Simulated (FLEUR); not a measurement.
# LiVS2: which magnetic order is lowest, part 3 of 3

Does LiVS2 prefer parallel or opposed moments?

FLEUR MaX-R8.1; LDA (VWN) with U = 4.1 eV, J = 0.9 eV on V d; all-electron FLAPW, Dirac cores, scalar-relativistic bands.

So far. Step 2 (Start 1: ferro +): After 28 cycles the largest moment stands at 1.89 μB. Step 4 (Start 3: antiferro q=(0,0,1/2) +-): It lies 0.201 meV a seeded atom under the first start, and its largest moment is 1.88 μB against 1.89 μB.

## Step 6: Spin–orbit coupling, moments along [001]

Level of this step: LDA (VWN) with U = 4.1 eV, J = 0.9 eV on V d; all-electron FLAPW, Dirac cores, scalar-relativistic bands with spin-orbit coupling (FLEUR).

Spin–orbit coupling ties the spins to the lattice and lets orbital moments form.

A new self-consistent run of the start antiferro q=(0,0,1/2) +-, with the moments along z.

The input, inp.xml:

```
<?xml version="1.0" encoding="UTF-8" standalone="no"?>
<fleurInput fleurInputVersion="0.39">
   <comment>
      LiVS2
   </comment>
   <calculationSetup>
      <cutoffs Kmax="4.24" Gmax="12.7" GmaxXC="12.7" numbands="212"/>
      <scfLoop itmax="130" minDistance="0.0001" maxIterBroyd="15" imix="Anderson" alpha="0.05" precondParam="0.0" spinf="2.0" sdNocoIR="T"/>
      <coreElectrons ctail="T" frcor="F" kcrel="0" coretail_lmax="0"/>
      <xcFunctional name="vwn" relativisticCorrections="F"/>
      <magnetism jspins="2"/>
      <soc l_soc="T" theta="0.0" phi="0.0" spav="F"/>
      <expertModes spex="0" secvar="F"/>
      <geometryOptimization l_f="F" forcealpha="1.0" forcemix="BFGS" epsdisp="0.00001" epsforce="0.00001"/>
      <ldaU l_linMix="F" mixParam="0.05" spinf="1.0"/>
   </calculationSetup>
   <cell>
      <bzIntegration valenceElectrons="52.0" mode="hist" fermiSmearingEnergy="0.00293995">
         <kPointListSelection listName="default-1"/>
         <xi:include xmlns:xi="http://www.w3.org/2001/XInclude" href="kpts.xml"> </xi:include>
      </bzIntegration>
      <xi:include xmlns:xi="http://www.w3.org/2001/XInclude" href="sym.xml"> </xi:include>
      <bulkLattice scale="1.0">
         <bravaisMatrix>
            <row-1>    6.3878412189664822     0.0000000000000000     0.0000000000000000</row-1>
            <row-2>   -3.1939206094926900     5.5320327709778985     0.0000000000000000</row-2>
            <row-3>    0.0000000000000000     0.0000000000000000    23.1986558508145180</row-3>
         </bravaisMatrix>
      </bulkLattice>
   </cell>
   <atomSpecies>
      <species name="Lithium (Li)" element="Li" atomicNumber="3">
         <mtSphere radius="2.8" gridPoints="925" logIncrement="0.011"/>
         <atomicCutoffs lmax="10" lnonsphr="8"/>
         <electronConfig flipSpins="F">
            <coreConfig>(1s1/2)</coreConfig>
            <valenceConfig>(2s1/2)</valenceConfig>
            <stateOccupation state="(2s1/2)" spinUp="0.500000" spinDown="0.500000"/>
         </electronConfig>
         <energyParameters s="2" p="2" d="3" f="4"/>
      </species>
      <species name="Vanadium (2.002" element="V" atomicNumber="23">
         <mtSphere radius="2.71" gridPoints="895" logIncrement="0.014"/>
         <atomicCutoffs lmax="10" lnonsphr="8"/>
         <electronConfig flipSpins="F">
            <coreConfig>(1s1/2) (2s1/2) (2p1/2) (2p3/2)</coreConfig>
            <valenceConfig>(3s1/2) (3p1/2) (3p3/2) (4s1/2) (3d3/2) (3d5/2)</valenceConfig>
            <stateOccupation state="(3d3/2)" spinUp="0.701" spinDown="0.499"/>
            <stateOccupation state="(3d5/2)" spinUp="1.8" spinDown="0.0"/>
         </electronConfig>
         <energyParameters s="4" p="4" d="3" f="4"/>
         <ldaU l="2" U="4.1" J="0.9" l_amf="F"/>
         <lo type="SCLO" l="0" n="3" eDeriv="0"/>
         <lo type="SCLO" l="1" n="3" eDeriv="0"/>
      </species>
      <species name="Vanadium (-2.002" element="V" atomicNumber="23">
         <mtSphere radius="2.71" gridPoints="895" logIncrement="0.014"/>
         <atomicCutoffs lmax="10" lnonsphr="8"/>
         <electronConfig flipSpins="F">
            <coreConfig>(1s1/2) (2s1/2) (2p1/2) (2p3/2)</coreConfig>
            <valenceConfig>(3s1/2) (3p1/2) (3p3/2) (4s1/2) (3d3/2) (3d5/2)</valenceConfig>
            <stateOccupation state="(3d3/2)" spinUp="0.499" spinDown="0.701"/>
            <stateOccupation state="(3d5/2)" spinUp="0.0" spinDown="1.8"/>
         </electronConfig>
         <energyParameters s="4" p="4" d="3" f="4"/>
         <ldaU l="2" U="4.1" J="0.9" l_amf="F"/>
         <lo type="SCLO" l="0" n="3" eDeriv="0"/>
         <lo type="SCLO" l="1" n="3" eDeriv="0"/>
      </species>
      <species name="Sulfur (S)" element="S" atomicNumber="16">
         <mtSphere radius="1.77" gridPoints="585" logIncrement="0.02"/>
         <atomicCutoffs lmax="6" lnonsphr="4"/>
         <electronConfig flipSpins="F">
            <coreConfig>(1s1/2) (2s1/2) (2p1/2) (2p3/2)</coreConfig>
            <valenceConfig>(3s1/2) (3p1/2) (3p3/2)</valenceConfig>
            <stateOccupation state="(3p1/2)" spinUp="0.666667" spinDown="0.666667"/>
            <stateOccupation state="(3p3/2)" spinUp="1.333333" spinDown="1.333333"/>
         </electronConfig>
         <energyParameters s="3" p="3" d="3" f="4"/>
      </species>
   </atomSpecies>
   <atomGroups>
      <atomGroup species="Lithium (Li)">
         <relPos label="                   1">.0000000000 .0000000000 1.000/4.000</relPos>
         <relPos label="                   2">.0000000000 .0000000000 -1.000/4.000</relPos>
         <force calculate="T" relaxXYZ="TTT"/>
      </atomGroup>
      <atomGroup species="Vanadium (2.002">
         <relPos label="                   3">.0000000000 .0000000000 .0000000000</relPos>
         <force calculate="T" relaxXYZ="TTT"/>
      </atomGroup>
      <atomGroup species="Vanadium (-2.002">
         <relPos label="                   4">.0000000000 .0000000000 1.000/2.000</relPos>
         <force calculate="T" relaxXYZ="TTT"/>
      </atomGroup>
      <atomGroup species="Sulfur (S)">
         <relPos label="                   5">1.000/3.000 -1.000/3.000 .1175000000</relPos>
         <relPos label="                   8">-1.000/3.000 1.000/3.000 -.1175000000</relPos>
         <force calculate="T" relaxXYZ="TTT"/>
      </atomGroup>
      <atomGroup species="Sulfur (S)">
         <relPos label="                   6">1.000/3.000 -1.000/3.000 -.3825000000</relPos>
         <relPos label="                   7">-1.000/3.000 1.000/3.000 .3825000000</relPos>
         <force calculate="T" relaxXYZ="TTT"/>
      </atomGroup>
   </atomGroups>
   <output dos="F" band="F" slice="F">
      <bandDOS minEnergy="-.5*Htr" maxEnergy="0.5*Htr" sigma="0.015" storeEVData="T"/>
      <plotting iplot="0" polar="F">
         <plot TwoD="T" vec1="  1.0  0.0  0.0" vec2="  0.0  1.0  0.0" vec3="  0.0  0.0  1.0" zero="  0.0  0.0  0.0" file="plot"/>
      </plotting>
      <moessbauerParams electricFieldGradient="F" isomerShift="F" coreHyperfine="F" valenceHyperfine="F"/>
   </output>
</fleurInput>
```

The input, crystal.txt:

```
LiVS2
&input film=F cartesian=F /
3.38029999999  0.00000000000  0.00000000000
-1.69015000000  2.92742567241  0.00000000000
0.00000000000  0.00000000000  12.27620000000
1.8897261246
1.0 1.0 1.0

8
3 0.00000000000  0.00000000000  0.25000000000
3 0.00000000000  0.00000000000  0.75000000000
23 0.00000000000  0.00000000000  0.00000000000 : 2.002
23 0.00000000000  0.00000000000  0.50000000000 : -2.002
16 0.33333333333  0.66666666667  0.11750000000
16 0.33333333333  0.66666666667  0.61750000000
16 0.66666666667  0.33333333333  0.38250000000
16 0.66666666667  0.33333333333  0.88250000000

&soc 0.0000000 0.0000000 /
&kpt div1=8 div2=8 div3=2 gamma=T /
```

Started as:

```bash
> OMP_NUM_THREADS=1 inpgen -f crystal.txt > inpgen.log  # inp.xml is then edited as shown
> OMP_NUM_THREADS=1 mpirun -n 4 fleur_MPI > fleur.log
```

The program printed:

```text
[banner, memory and clock lines left out]
Welcome to FLEUR        (www.flapw.de)
      MaX-Release 8.1          (www.max-centre.eu)

 ========== k-point set info ==========
 Selected k-point list: default-1
 k-point list type: mesh
 8 x 8 x 2
 Number of k points: 24

 [... set-up left out ...]
 no density matrix found ... skipping LDA+U
 Complex matrix made real
 Complex matrix made real
Nuclear radius smaller than smallest radial mesh point for atom type 1 -- skipping its core isomer shift
 Reset of history
 Iteration:     1   Distance:      10.38269256 me/bohr^3
Nuclear radius smaller than smallest radial mesh point for atom type 1 -- skipping its core isomer shift
 Iteration:     2   Distance:      10.22002618 me/bohr^3
Nuclear radius smaller than smallest radial mesh point for atom type 1 -- skipping its core isomer shift
 Iteration:     3   Distance:       9.07406574 me/bohr^3
Nuclear radius smaller than smallest radial mesh point for atom type 1 -- skipping its core isomer shift
 Iteration:     4   Distance:       7.10663049 me/bohr^3
Nuclear radius smaller than smallest radial mesh point for atom type 1 -- skipping its core isomer shift
 Iteration:     5   Distance:       6.60032723 me/bohr^3
Nuclear radius smaller than smallest radial mesh point for atom type 1 -- skipping its core isomer shift
 Iteration:     6   Distance:       5.69912446 me/bohr^3
Nuclear radius smaller than smallest radial mesh point for atom type 1 -- skipping its core isomer shift
 Iteration:     7   Distance:       5.08741917 me/bohr^3
Nuclear radius smaller than smallest radial mesh point for atom type 1 -- skipping its core isomer shift
 Iteration:     8   Distance:       7.03977240 me/bohr^3
[... lines left out ...]
[... 16 iterations left out ...]
[... lines left out ...]
Nuclear radius smaller than smallest radial mesh point for atom type 1 -- skipping its core isomer shift
 Iteration:    31   Distance:       0.04190230 me/bohr^3
Nuclear radius smaller than smallest radial mesh point for atom type 1 -- skipping its core isomer shift
 Iteration:    32   Distance:       0.02599367 me/bohr^3
Nuclear radius smaller than smallest radial mesh point for atom type 1 -- skipping its core isomer shift
 Iteration:    33   Distance:       0.01974595 me/bohr^3
Nuclear radius smaller than smallest radial mesh point for atom type 1 -- skipping its core isomer shift
 Iteration:    34   Distance:       0.00921258 me/bohr^3
Nuclear radius smaller than smallest radial mesh point for atom type 1 -- skipping its core isomer shift
 Iteration:    35   Distance:       0.00560692 me/bohr^3
Nuclear radius smaller than smallest radial mesh point for atom type 1 -- skipping its core isomer shift
 Iteration:    36   Distance:       0.01525111 me/bohr^3

--- out.xml (last complete iteration) ---
<iteration numberForCurrentRun="   36" overallNumber="   36">
         [... left out ...]
         <bandgap value="0.6170108172" units="eV"/>
         <sumValenceSingleParticleEnergies value="-19.5363584962" units="Htr"/>
         <FermiEnergy value="0.2662713663" units="Htr"/>
         [... left out ...]
         <magneticMomentsInMTSpheres units="muBohr">
            <globalMagMoment atomType="1" vec="0.00000   0.00000  -0.00001"/>
            <globalMagMoment atomType="2" vec="0.00000   0.00000   1.88135"/>
            <globalMagMoment atomType="3" vec="0.00000   0.00000  -1.88127"/>
            <globalMagMoment atomType="4" vec="0.00000   0.00000  -0.00147"/>
            <globalMagMoment atomType="5" vec="0.00000   0.00000   0.00148"/>
         </magneticMomentsInMTSpheres>
         <orbitalMomentsInMTSpheres units="muBohr">
            <globalMagMoment atomType="1" vec="0.00000   0.00000   0.00000"/>
            <globalMagMoment atomType="2" vec="0.00000   0.00000  -0.04945"/>
            <globalMagMoment atomType="3" vec="0.00000   0.00000   0.04946"/>
            <globalMagMoment atomType="4" vec="0.00000   0.00000   0.00047"/>
            <globalMagMoment atomType="5" vec="0.00000   0.00000  -0.00047"/>
         </orbitalMomentsInMTSpheres>
         [... left out ...]
         <totalEnergy value="    -3501.8650769300" units="Htr">
            <sumOfEigenvalues value="    -1996.4389310366">
               <coreElectrons value="-1976.9025725404"/>
               <valenceElectrons value="-19.5363584962"/>
            </sumOfEigenvalues>
         [... left out ...]
            <freeEnergy value="-3501.8651311428"/>
            <extrapolationTo0K value="-3501.8651040364"/>
         </totalEnergy>
         [... left out ...]
         <ldaUDensityMatrixConvergence>
            <distance spin="1" distance="0.001261"/>
            <distance spin="2" distance="0.001464"/>
         </ldaUDensityMatrixConvergence>
         <densityConvergence units="me/bohr^3">
            <chargeDensity spin="1" distance="0.0082808028"/>
            <chargeDensity spin="2" distance="0.0075989876"/>
            <overallChargeDensity distance="0.0152511062"/>
            <spinDensity distance="0.0044762008"/>
         </densityConvergence>
      </iteration>
```

It took 18 min on 4 MPI ranks of Arm Neoverse V1, shared host; peak memory 1 GiB.

The run was cut off at its time limit.

After 36 cycles the density distance stands at 0.015 me/bohr³, above the threshold of 0.0001.

## Step 7: What came out

| Item | Value |
| --- | --- |
| lowest state found | antiferromagnetic (typed antiferro q=(0,0,1/2) +-) |
| largest site spin moment | 1.88 μB |
| next finished state | ferromagnetic, 0.201 meV a seeded atom higher |

**Reading.** The lowest state found is antiferromagnetic, reached from the start antiferro q=(0,0,1/2) +-, with moments up to 1.88 μB. The two lowest states lie so close that the mesh, the functional or spin–orbit coupling could swap them. 1 start gave no converged result and is missing from the ranking; a lower order may hide there. The self-consistent run with spin–orbit coupling gave no result. Only 3 starts were tried; other patterns of signs, canted and longer-period orders were not.

[Logs and program files are shortened in this print: banners, set-up blocks, solver, clock and traceback lines can be left out without a mark of their own.]

[Logs are printed without paths, hosts, clocks, repeated set-up lines and the standing remarks that a program may print on its own settings, such as how far it seeks lower states.]

[Hosts, paths, dates, database ids (printed as entryN), source tags and the programs' standing remarks are cut or masked in the printed files.]

[Where a cell is said to come from a database of computed structures, the database is the Materials Project.]
